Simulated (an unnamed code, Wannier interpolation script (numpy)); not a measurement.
# Ag: Hall response at cheaper and tighter settings

Cheaper and tighter settings are run for Ag. Which results move, and what do they cost?

Method: PBEsol, plane waves, spinors with spin–orbit coupling; Wannier interpolation on the unnamed code's states.

## Step 1: Set-up

The structure is cubic, space group Fm-3m (No. 225). The conventional cell has a = 4.085 Å, b = 4.085 Å, c = 4.085 Å, α = 90.00°, β = 90.00°, γ = 90.00°. Nearest to Ag lie 12 Ag at 2.89 Å.

As a file:

```cif
data_structure
_symmetry_space_group_name_H-M 'P 1'
_symmetry_Int_Tables_number 1
_cell_length_a 2.8889
_cell_length_b 2.8889
_cell_length_c 2.8889
_cell_angle_alpha 60.000
_cell_angle_beta 60.000
_cell_angle_gamma 60.000
_cell_volume 17.05
loop_
_atom_site_label
_atom_site_type_symbol
_atom_site_fract_x
_atom_site_fract_y
_atom_site_fract_z
_atom_site_occupancy
Ag1 Ag 0.00000 0.00000 0.00000 1
```

The cell is taken from the Crystallography Open Database. 

## Step 2: The state with spin–orbit coupling, the unnamed code

Without spin–orbit coupling the spin Hall conductivity of a non-magnetic crystal vanishes, so the run uses two-component states. It also sets the energy scale for the windows of the Wannier step. A path through the zone is solved too, as a test for the model.

input.yaml reads:

```yaml
crystal:
  lattice:
    - [0.0, 2.04275, 2.04275]
    - [2.04275, 0.0, 2.04275]
    - [2.04275, 2.04275, 0.0]
  atoms:
    - { symbol: Ag, position: [0.0, 0.0, 0.0] }
kpoints:
  mp_grid: { grid: [7, 7, 7] }
  band_path:
    path:
      - [0.0, 0.0, 0.0]
      - [0.5, 0.0, 0.5]
      - [0.625, 0.25, 0.625]
      - [0.375, 0.375, 0.75]
      - [0.0, 0.0, 0.0]
      - [0.5, 0.5, 0.5]
    npoints: 15
scf:
  occupations: { method: fermi_dirac, width: 0.05 }
  n_extra_bands: 9
  max_iter: 120
hamiltonian:
  xc: pbesol
magnetization:
  noncollinear: true
  spin_orbit: true
output:
  write_bands: true
  eigenvalues: true
checkpoint:
  write: ck
```

Launch:

```bash
$ dft run input.yaml --threads 2 --pin off --max-ram 5120MiB --backend cpu --events-out ev --progress --plain --runs-dir out
```

Numbers of over 12 decimals in the logs are rounded to 6 here.

Output:

```text
scf.n_extra_bands = 9 over 19 filled bands (N_el = 19.0): the run solves 28 bands
Engine: dft, aarch64-unknown-linux-gnu
Pseudopotentials: kind: paw_fr
Pseudopotential: Ag, paw_fr, valence charge 19, recommended cutoff 420 eV (normal), Ag.paw#standard-fr
Functional definition: PBEsol
  exchange = pbesol_x
  correlation = pbesol_c
[...]
k-point 0: bands = [... 15 lower, 12.6410, 13.5383, 13.5383, 13.5383, 13.5383, 33.0088, 33.0088, 36.3308, ... 5 higher]
  k-point 1: bands = [... 15 lower, 12.7556, 13.4482, 13.4482, 13.5587, 13.5587, 32.1343, 32.1343, 33.9970, ... 5 higher]
  k-point 2: bands = [... 15 lower, 12.9646, 13.6714, 13.6714, 13.8766, 13.8766, 26.8823, 26.8823, 33.3679, ... 5 higher]
  k-point 19: bands = [... 15 lower, 13.5391, 14.3666, 14.3666, 21.9005, 21.9005, 22.5758, 22.5758, 24.4920, ... 5 higher]
[key lines of the parts left out:]
SCF converged after 6 iterations
Magnetization: |M| = 0.0000 μB,  M = (+0.0000, +0.0000, +0.0000) μB
Free energy (F): -7524.606658 eV
Fermi energy:    17.504248 eV
```

Wall time 2.8 s (2 threads of Arm Neoverse V1, shared host); peak memory 0.32 GiB.

Numbers from this step:

```yaml
fermi_energy: 17.50 eV
```

The run, held to time reversal, converged; its Fermi energy lies at 17.50 eV on this program's zero.

## Step 3: Wannier functions

The dense sums are done on a tight-binding model made from this coarse mesh. The frozen window covers the Fermi energy, where the model has to be best; the outer window reaches high to give the trial orbitals states to project on.

Trial orbitals: Ag 5s, Ag 5p and Ag 4d (18 spinor functions). The windows are counted from the Fermi energy of the run before: outer to 37.6 eV above it, frozen to 2.0 eV.

input.yaml, the sections that differ from step 2:

```yaml
kpoints:
  mp_grid: { grid: [7, 7, 7] }
checkpoint:
  read: ck
output:
  wannier:
    kmesh: [5, 5, 5]
    projections:
      - { species: Ag, l: s, shell: 5 }
      - { species: Ag, l: p, shell: 5 }
      - { species: Ag, l: d, shell: 4 }
    seedname: w
    disentanglement: { window: [9.18, 55.06], frozen_window: [9.18, 19.5] }
# crystal, scf, hamiltonian, magnetization: as in step 2
```

Output:

```text
Ag: the file doesn't list 5p, so it is added from the neutral free atom; the dataset's partial waves leave at most 1.1e-2 of an orbital's norm unspanned inside its sphere
[...]
Crystal: 1 atoms, lattice volume = 17.048 Å³
Basis set: ecut = 420 eV, 331 PW (Γ)
Bands: 28, of which v1, the nominal top of the filled ones, is band 19 counted from 1 (18 counted from 0)
[...]
k-point 0: bands = [... 15 lower, 12.6411, 13.5383, 13.5383, 13.5383, 13.5383, 33.0088, 33.0088, 36.3308, ... 5 higher]
  k-point 1: bands = [... 15 lower, 12.7556, 13.4483, 13.4483, 13.5588, 13.5588, 32.1343, 32.1343, 33.9970, ... 5 higher]
  k-point 2: bands = [... 15 lower, 12.9646, 13.6714, 13.6714, 13.8766, 13.8766, 26.8823, 26.8823, 33.3679, ... 5 higher]
  k-point 19: bands = [... 15 lower, 13.5391, 14.3666, 14.3666, 21.9005, 21.9005, 22.5758, 22.5758, 24.4921, ... 5 higher]
[key lines of the parts left out:]
SCF converged after 2 iterations
Magnetization: |M| = 0.0000 μB,  M = (+0.0000, +0.0000, +0.0000) μB
Free energy (F): -7524.606658 eV
Fermi energy:    17.504251 eV
```

Elapsed: 6.2 s, on 2 threads; peak memory 0.43 GiB.

The run wrote the overlaps, projections and energies for the next step.

## Step 4: Sums over the zone

Now the model is summed over the zone. Several meshes show the convergence; the finer ones use the symmetry of the state to skip equivalent points.

A script picks the subspace from the projections, lowers the spread by a short descent, and takes spin and orbital operators from the orthonormalised projections. Pairs of states closer than 0.02 eV are damped in the spin and orbital sums (the key broadening serves the optics alone). Meshes are rounded to multiples of the Wannier mesh, and the results are averaged over the point group, which imposes its zeros and equalities. The tops of the windows are set anew from the energies on the Wannier mesh. 

berry.in reads:

```
seed = w
model = projections
fermi_energy = 17.50425
temperature = 300
threads = 2
electrons = 11
meshes = 35 35 35  70 70 70  105 105 105
reduce_mesh = true
outer_window = 9.18 51.53
frozen_window = 9.18 19.50
subspace_iterations = 15
spread_steps = 150
start = atomic
broadening = 0.1
bands_file = bands.tsv
path = 0 0 0  0.5 0 0.5  0.625 0.25 0.625  0.375 0.375 0.75  0 0 0  0.5 0.5 0.5
check_window = 1.5
```

Launch:

```bash
$ python berry.py berry.in
```

Output:

```text
Wannier interpolation of Berry-phase quantities

 bands 46, functions 18, k-points 125 (5 5 5), neighbours 8
 states in the outer window: 28 to 34; frozen: 10 to 12
 subspace: Omega_I = 13.2903 A^2 after 15 iterations; least singular value of the projections 8.93e-02; spread descent 14 steps; share on the trial orbitals 0.9928
 total spread 21.6172 A^2
   n      centre (A)                     spread (A^2)
   1    0.0000    0.0000    0.0000     1.6668
   2    0.0000    0.0000    0.0000     1.6668
   3    0.0000    0.0000    0.0000     2.0267
   4    0.0000    0.0000    0.0000     2.0267
   5    0.0000    0.0000    0.0000     2.0267
   6    0.0000    0.0000    0.0000     2.0267
[...]
sums are averaged over 96 operations of the point group (48 with time reversal)
 Fermi level of the model for 11 electrons at 300 K: 17.1884 eV (-316 meV from the typed one)

 bands on the path within 1.5 eV of the Fermi level: miss against the run's own, r.m.s. 151.2 meV, largest 437 meV (42 levels)
 model ready after 5 s

 anomalous Hall conductivity at the Fermi level (S/cm)
   mesh            T = 0: yz          zx          xy    |  T: yz          zx          xy       seconds   points summed
   35   35   35          0.0         0.0         0.0  |         0.0         0.0         0.0      12.5     42875
   70   70   70          0.0         0.0         0.0  |         0.0         0.0         0.0       3.9     13000
  105  105  105          0.0         0.0         0.0  |         0.0         0.0         0.0      10.3     35750
 mesh 35 35 35: spin Hall z:xy x:yz y:zx      58.4      58.4      58.4; orbital    -765.3    -765.3    -765.3; Nernst   0.000   0.000   0.000
 mesh 70 70 70: spin Hall z:xy x:yz y:zx      58.4      58.4      58.4; orbital    -766.1    -766.1    -766.1; Nernst   0.000   0.000   0.000
 mesh 105 105 105: spin Hall z:xy x:yz y:zx      58.3      58.3      58.3; orbital    -764.8    -764.8    -764.8; Nernst   0.000   0.000   0.000
 largest part removed by the averaging on the shifted mesh 35 35 35 (noise of model and mesh): ahc 0, shc 0, ohc 2

 at the Fermi level, T = 300 K: states below 11.000, density of states 0.268 /eV a cell
[...]
plasma energies xx yy zz (eV):    9.221    9.221    9.221
[...]
spin Hall conductivity ((hbar/e) S/cm); rows current, columns field
   x         0.0        0.0        0.0
             0.0        0.0       58.3
             0.0      -58.3        0.0
   y         0.0        0.0      -58.3
             0.0        0.0        0.0
            58.3        0.0        0.0
   z         0.0       58.3        0.0
           -58.3        0.0        0.0
             0.0        0.0        0.0
 orbital (atom-centred) Hall conductivity ((hbar/e) S/cm); rows current, columns field
   x         0.0        0.0        0.0
             0.0        0.0     -764.8
             0.0      764.8        0.0
   y         0.0        0.0      764.8
             0.0        0.0        0.0
          -764.8        0.0        0.0
   z         0.0     -764.8        0.0
           764.8        0.0        0.0
             0.0        0.0        0.0
[...]
done after 31 s
```

Run time: 32 s. Hardware: 2 threads; peak memory 0.22 GiB.

The model misses the run's bands near the Fermi energy by more than 50 meV r.m.s. or 400 meV, so its sums are not taken as properties.

Numbers from this step:

```yaml
least_singular_value_of_the_projections: 0.08927
miss_along_the_path_near_the_fermi_energy_r_m_s: 0.1512 eV
miss_along_the_path_near_the_fermi_energy_largest: 0.4367 eV
```

## Step 5: The state with spin–orbit coupling, the unnamed code

The chain is run anew with the self-consistent mesh, the Wannier mesh and the top of the frozen window raised together, so their effects aren't told apart.

input.yaml, the sections that differ from step 3:

```yaml
kpoints:
  mp_grid: { grid: [9, 9, 9] }
  band_path:
    path:
      - [0.0, 0.0, 0.0]
      - [0.5, 0.0, 0.5]
      - [0.625, 0.25, 0.625]
      - [0.375, 0.375, 0.75]
      - [0.0, 0.0, 0.0]
      - [0.5, 0.5, 0.5]
    npoints: 15
output:
  write_bands: true
  eigenvalues: true
checkpoint:
  write: ck
# crystal, scf, hamiltonian, magnetization: as in step 3
```

Launch:

```bash
$ dft run input.yaml --threads 2 --pin off --max-ram 5120MiB --backend cpu --events-out ev --progress --plain --runs-dir out
```

Output:

```text
[...]
Crystal: 1 atoms, lattice volume = 17.048 Å³
Basis set: ecut = 420 eV, 331 PW (Γ)
Bands: 28, of which v1, the nominal top of the filled ones, is band 19 counted from 1 (18 counted from 0)
Symmetry: 48 space group operations + 48 with time reversal
[...]
k-points: 35 of 729
Projection manifold: j_resolved (fully-relativistic pseudo-atomic orbitals)
[...]
k-point 0: bands = [... 15 lower, 12.6381, 13.5352, 13.5352, 13.5352, 13.5352, 33.0085, 33.0085, 36.3307, ... 5 higher]
  k-point 1: bands = [... 15 lower, 12.7031, 13.4720, 13.4720, 13.5393, 13.5393, 32.8186, 32.8186, 34.3645, ... 5 higher]
  k-point 2: bands = [... 15 lower, 12.8498, 13.4709, 13.4709, 13.6808, 13.6808, 29.3170, 29.3170, 33.7606, ... 5 higher]
  k-point 34: bands = [... 15 lower, 13.5590, 14.4185, 14.4185, 21.1515, 21.1515, 23.9622, 23.9622, 24.7968, ... 5 higher]
[key lines of the parts left out:]
SCF converged after 6 iterations
Magnetization: |M| = 0.0000 μB,  M = (+0.0000, +0.0000, +0.0000) μB
Free energy (F): -7524.574759 eV
Fermi energy:    17.441409 eV
```

Run time: 3.3 s. Hardware: 2 threads; peak memory 0.33 GiB.

Read from the output:

```
Fermi energy : 17.44 eV
```

The run, held to time reversal, converged; its Fermi energy lies at 17.44 eV on this program's zero.

Against the run before, the free energy moves by 32 meV an atom.

## Step 6: Wannier functions

The Wannier step is made anew for this run.

Trial orbitals: Ag 5s, Ag 5p and Ag 4d (18 spinor functions). The windows are counted from the Fermi energy of the run before: outer to 37.6 eV above it, frozen to 3.0 eV.

input.yaml, the sections that differ from step 5:

```yaml
kpoints:
  mp_grid: { grid: [9, 9, 9] }
checkpoint:
  read: ck
output:
  wannier:
    kmesh: [6, 6, 6]
    projections:
      - { species: Ag, l: s, shell: 5 }
      - { species: Ag, l: p, shell: 5 }
      - { species: Ag, l: d, shell: 4 }
    seedname: w
    disentanglement: { window: [9.18, 55.0], frozen_window: [9.18, 20.44] }
# crystal, scf, hamiltonian, magnetization: as in step 5
```

Output:

```text
[...]
Crystal: 1 atoms, lattice volume = 17.048 Å³
Basis set: ecut = 420 eV, 331 PW (Γ)
Bands: 28, of which v1, the nominal top of the filled ones, is band 19 counted from 1 (18 counted from 0)
Symmetry: 48 space group operations + 48 with time reversal
[...]
k-points: 35 of 729
Projection manifold: j_resolved (fully-relativistic pseudo-atomic orbitals)
[...]
k-point 0: bands = [... 15 lower, 12.6381, 13.5353, 13.5353, 13.5353, 13.5353, 33.0085, 33.0085, 36.3307, ... 5 higher]
  k-point 1: bands = [... 15 lower, 12.7032, 13.4720, 13.4720, 13.5393, 13.5393, 32.8186, 32.8186, 34.3645, ... 5 higher]
  k-point 2: bands = [... 15 lower, 12.8499, 13.4710, 13.4710, 13.6808, 13.6808, 29.3170, 29.3170, 33.7606, ... 5 higher]
  k-point 34: bands = [... 15 lower, 13.5590, 14.4185, 14.4185, 21.1515, 21.1515, 23.9623, 23.9623, 24.7968, ... 5 higher]
[key lines of the parts left out:]
SCF converged after 2 iterations
Magnetization: |M| = 0.0000 μB,  M = (+0.0000, +0.0000, +0.0000) μB
Free energy (F): -7524.574759 eV
Fermi energy:    17.441414 eV
```

Elapsed: 9.8 s, on 2 threads; peak memory 0.57 GiB; 17 s of CPU time.

The run wrote the overlaps, projections and energies for the next step.

## Step 7: Interpolation on dense meshes

The script again builds its own model from the overlaps and sums it.

berry.in reads:

```
seed = w
model = projections
fermi_energy = 17.44141
temperature = 300
threads = 2
electrons = 11
meshes = 36 36 36  72 72 72  108 108 108
reduce_mesh = true
outer_window = 9.18 51.52
frozen_window = 9.18 20.44
subspace_iterations = 15
spread_steps = 150
start = atomic
broadening = 0.2
bands_file = bands.tsv
path = 0 0 0  0.5 0 0.5  0.625 0.25 0.625  0.375 0.375 0.75  0 0 0  0.5 0.5 0.5
check_window = 1.5
```

Launch:

```bash
$ python berry.py berry.in
```

Output:

```text
Wannier interpolation of Berry-phase quantities

 bands 46, functions 18, k-points 216 (6 6 6), neighbours 8
 states in the outer window: 26 to 36; frozen: 10 to 12
 subspace: Omega_I = 13.6353 A^2 after 15 iterations; least singular value of the projections 8.88e-02; spread descent 15 steps; share on the trial orbitals 0.9925
 total spread 22.1629 A^2
   n      centre (A)                     spread (A^2)
   1    0.0000    0.0000    0.0000     1.6965
   2    0.0000    0.0000    0.0000     1.6965
   3    0.0000    0.0000    0.0000     2.0940
   4    0.0000    0.0000    0.0000     2.0940
   5    0.0000    0.0000    0.0000     2.0940
   6    0.0000    0.0000    0.0000     2.0940
[...]
sums are averaged over 96 operations of the point group (48 with time reversal)
 Fermi level of the model for 11 electrons at 300 K: 17.1891 eV (-252 meV from the typed one)

 bands on the path within 1.5 eV of the Fermi level: miss against the run's own, r.m.s. 35.5 meV, largest 83 meV (46 levels)
 model ready after 7 s

 anomalous Hall conductivity at the Fermi level (S/cm)
   mesh            T = 0: yz          zx          xy    |  T: yz          zx          xy       seconds   points summed
   36   36   36          0.0         0.0         0.0  |         0.0         0.0         0.0      14.2     46656
   72   72   72          0.0         0.0         0.0  |         0.0         0.0         0.0       4.9     15552
  108  108  108          0.0         0.0         0.0  |         0.0         0.0         0.0      12.2     42120
 mesh 36 36 36: spin Hall z:xy x:yz y:zx      58.3      58.3      58.3; orbital    -801.0    -801.0    -801.0; Nernst   0.000   0.000   0.000
 mesh 72 72 72: spin Hall z:xy x:yz y:zx      58.4      58.4      58.4; orbital    -801.6    -801.6    -801.6; Nernst   0.000   0.000   0.000
 mesh 108 108 108: spin Hall z:xy x:yz y:zx      58.3      58.3      58.3; orbital    -801.1    -801.1    -801.1; Nernst   0.000   0.000   0.000
 largest part removed by the averaging on the shifted mesh 36 36 36 (noise of model and mesh): ahc 0, shc 0, ohc 2

 at the Fermi level, T = 300 K: states below 11.000, density of states 0.277 /eV a cell
[...]
plasma energies xx yy zz (eV):    9.164    9.164    9.164
[...]
spin Hall conductivity ((hbar/e) S/cm); rows current, columns field
   x         0.0        0.0        0.0
             0.0        0.0       58.3
             0.0      -58.3        0.0
   y         0.0        0.0      -58.3
             0.0        0.0        0.0
            58.3        0.0        0.0
   z         0.0       58.3        0.0
           -58.3        0.0        0.0
             0.0        0.0        0.0
 orbital (atom-centred) Hall conductivity ((hbar/e) S/cm); rows current, columns field
   x         0.0        0.0        0.0
             0.0        0.0     -801.1
             0.0      801.1        0.0
   y         0.0        0.0      801.1
             0.0        0.0        0.0
          -801.1        0.0        0.0
   z         0.0     -801.1        0.0
           801.1        0.0        0.0
             0.0        0.0        0.0
[...]
done after 38 s
```

Elapsed: 39 s, on 2 threads; peak memory 0.33 GiB.

The model's Fermi energy had to move by over 0.25 eV to hold the electrons, so its sums are not taken as properties.

This step gave:

```yaml
least_singular_value_of_the_projections: 0.08880
miss_along_the_path_near_the_fermi_energy_r_m_s: 0.03548 eV
miss_along_the_path_near_the_fermi_energy_largest: 0.08265 eV
```

## Step 8: The state with spin–orbit coupling, the unnamed code

The chain is run anew with the self-consistent mesh, the Wannier mesh and the top of the frozen window raised together, so their effects aren't told apart.

input.yaml, the sections that differ from step 6:

```yaml
kpoints:
  mp_grid: { grid: [11, 11, 11] }
  band_path:
    path:
      - [0.0, 0.0, 0.0]
      - [0.5, 0.0, 0.5]
      - [0.625, 0.25, 0.625]
      - [0.375, 0.375, 0.75]
      - [0.0, 0.0, 0.0]
      - [0.5, 0.5, 0.5]
    npoints: 15
output:
  write_bands: true
  eigenvalues: true
checkpoint:
  write: ck
# crystal, scf, hamiltonian, magnetization: as in step 6
```

Launch:

```bash
$ dft run input.yaml --threads 2 --pin off --max-ram 5120MiB --backend cpu --events-out ev --progress --plain --runs-dir out
```

Output:

```text
[...]
Crystal: 1 atoms, lattice volume = 17.048 Å³
Basis set: ecut = 420 eV, 331 PW (Γ)
Bands: 28, of which v1, the nominal top of the filled ones, is band 19 counted from 1 (18 counted from 0)
Symmetry: 48 space group operations + 48 with time reversal
[...]
k-points: 56 of 1331
Projection manifold: j_resolved (fully-relativistic pseudo-atomic orbitals)
[...]
k-point 0: bands = [... 15 lower, 12.6312, 13.5287, 13.5287, 13.5287, 13.5287, 33.0066, 33.0066, 36.3307, ... 5 higher]
  k-point 1: bands = [... 15 lower, 12.6715, 13.4837, 13.4837, 13.5285, 13.5285, 32.9836, 32.9836, 34.8198, ... 5 higher]
  k-point 2: bands = [... 15 lower, 12.8083, 13.4255, 13.4255, 13.5933, 13.5933, 30.8285, 30.8285, 33.8814, ... 5 higher]
  k-point 55: bands = [... 15 lower, 13.5245, 14.4387, 14.4387, 22.4176, 22.4176, 22.7206, 22.7206, 24.4519, ... 5 higher]
[key lines of the parts left out:]
SCF converged after 6 iterations
Magnetization: |M| = 0.0000 μB,  M = (+0.0000, +0.0000, +0.0000) μB
Free energy (F): -7524.559696 eV
Fermi energy:    17.375949 eV
```

It took 3.9 s on 2 threads; peak memory 0.33 GiB; 7.3 s of CPU time.

This step gave:

```
Fermi energy : 17.38 eV
```

The run, held to time reversal, converged; its Fermi energy lies at 17.38 eV on this program's zero.

Against the run before, the free energy moves by 15 meV an atom.

[end of part 1 of 2]

[Logs and program files are shortened in this print: banners, set-up blocks, solver, clock and traceback lines can be left out without a mark of their own.]

[Logs are printed without paths, hosts, clocks, repeated set-up lines and the standing remarks that a program may print on its own settings, such as how far it seeks lower states.]

[Hosts, paths, dates, database ids (printed as entryN), source tags and the programs' standing remarks are cut or masked in the printed files.]

[Where a cell is said to come from a database of computed structures, the database is the Materials Project.]

[Lattice constants of own cells that a recipe calls measured were typed without a cited source.]
